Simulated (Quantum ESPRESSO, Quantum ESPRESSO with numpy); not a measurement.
## AlN: pressure against V/V0, fitted and tested on a withheld row

System: AlN, 2 Al and 2 N in the cell, space group P6_3/mmc. Cell as run: a = 3.280, b = 3.280, c = 4.112 Å, angles 90.0, 90.0, 120.0°, 4 atoms. From the study “AlN: band edges against volume”.

Method: DFT LDA, scalar-relativistic, plane waves, GBRV ultrasoft pseudopotentials (Quantum ESPRESSO 7.5). Settings shared by all rows: cutoff 45 Ry, 6×6×4 k-mesh. A parabola through the 5 volumes nearest rest with the conduction minimum at Γ gives dE_g/dlnV = -7.78 eV at V/V0 = 1, and the pressures give a bulk modulus of 223 GPa there, so the gap moves by 35 meV/GPa. Semilocal functionals usually give gaps that are too small, and light masses that are too light along with them.

Results; the value marked ? is withheld:

```tsv
V/V0	pressure (GPa)
0.88	36.89
0.91	25.47
0.94	15.67
0.96	9.91
0.98	4.72
1	?
1.02	-4.20
1.04	-8.01
1.06	-11.41
```

What pressure should the row at V/V0 = 1 hold? Fit a suitable law to the other rows.

**Law.** The bulk modulus is B = −dP/d ln V, and it changes with volume, so the pressure is fitted as a parabola in u = ln(V/0.98). In symbols, P = c0 + c1 u + c2 u², with pressure in GPa.

**Fit.** Least squares on 8 rows gives c0 = 4.672, c1 = -243.988 and c2 = 508.682.

```tsv
V/V0	u	computed	fit	computed − fit
0.88	-0.10763	36.89	36.825	0.065
0.91	-0.074108	25.47	25.547	-0.077
0.94	-0.041673	15.67	15.723	-0.053
0.96	-0.020619	9.91	9.919	-0.009
0.98	0	4.72	4.672	0.048
1.02	0.040005	-4.20	-4.275	0.075
1.04	0.059423	-8.01	-8.030	0.020
1.06	0.078472	-11.41	-11.342	-0.068
```

At V = 0.98, where u = 0, the slope gives B = −dP/d ln V = 244 GPa. The fit crosses zero pressure at u = 0.02, V = 0.9998.

**Prediction.** At V/V0 = 1, u = 0.020203, so the law predicts -0.050 GPa. The computed value is 0.02 GPa, 0.070 above the prediction. The row lies between fitted rows, so this is an interpolation. The miss is about equal to the rms residual of the fit, 0.057.

Measured cost of this study's runs, whether or not they are used above (Quantum ESPRESSO's pw.x, LDA, AlN, 4 atoms, cutoff 45 Ry), all on 4 MPI ranks of Arm Neoverse V1, shared host:

| run | k-mesh | dense mesh | runs | wall time |
| --- | --- | --- | --- | --- |
| SCF | 6×6×4 | – | 2 | 2.9 to 3.7 s each |
| cell relaxation | 6×6×4 | – | 10 | 6.1 to 16 s each |
| states at fixed density | 18×18×10 | 18×18×10 | 9 | 9.5 to 14 s each |
| bands at fixed density | – | – | 18 | 3.7 to 9.4 s each |

Each time is that of one step. Some steps read the files of earlier runs, which need not all be listed here.

[Launcher and loader lines and one remark on files are left out of these logs.]

[Logs are printed without paths, hosts, clocks, repeated set-up lines and the standing remarks that a program may print on its own settings, such as how far it seeks lower states.]

[Hosts, paths, dates, database ids (printed as entryN), source tags and the programs' standing remarks are cut or masked in the printed files.]
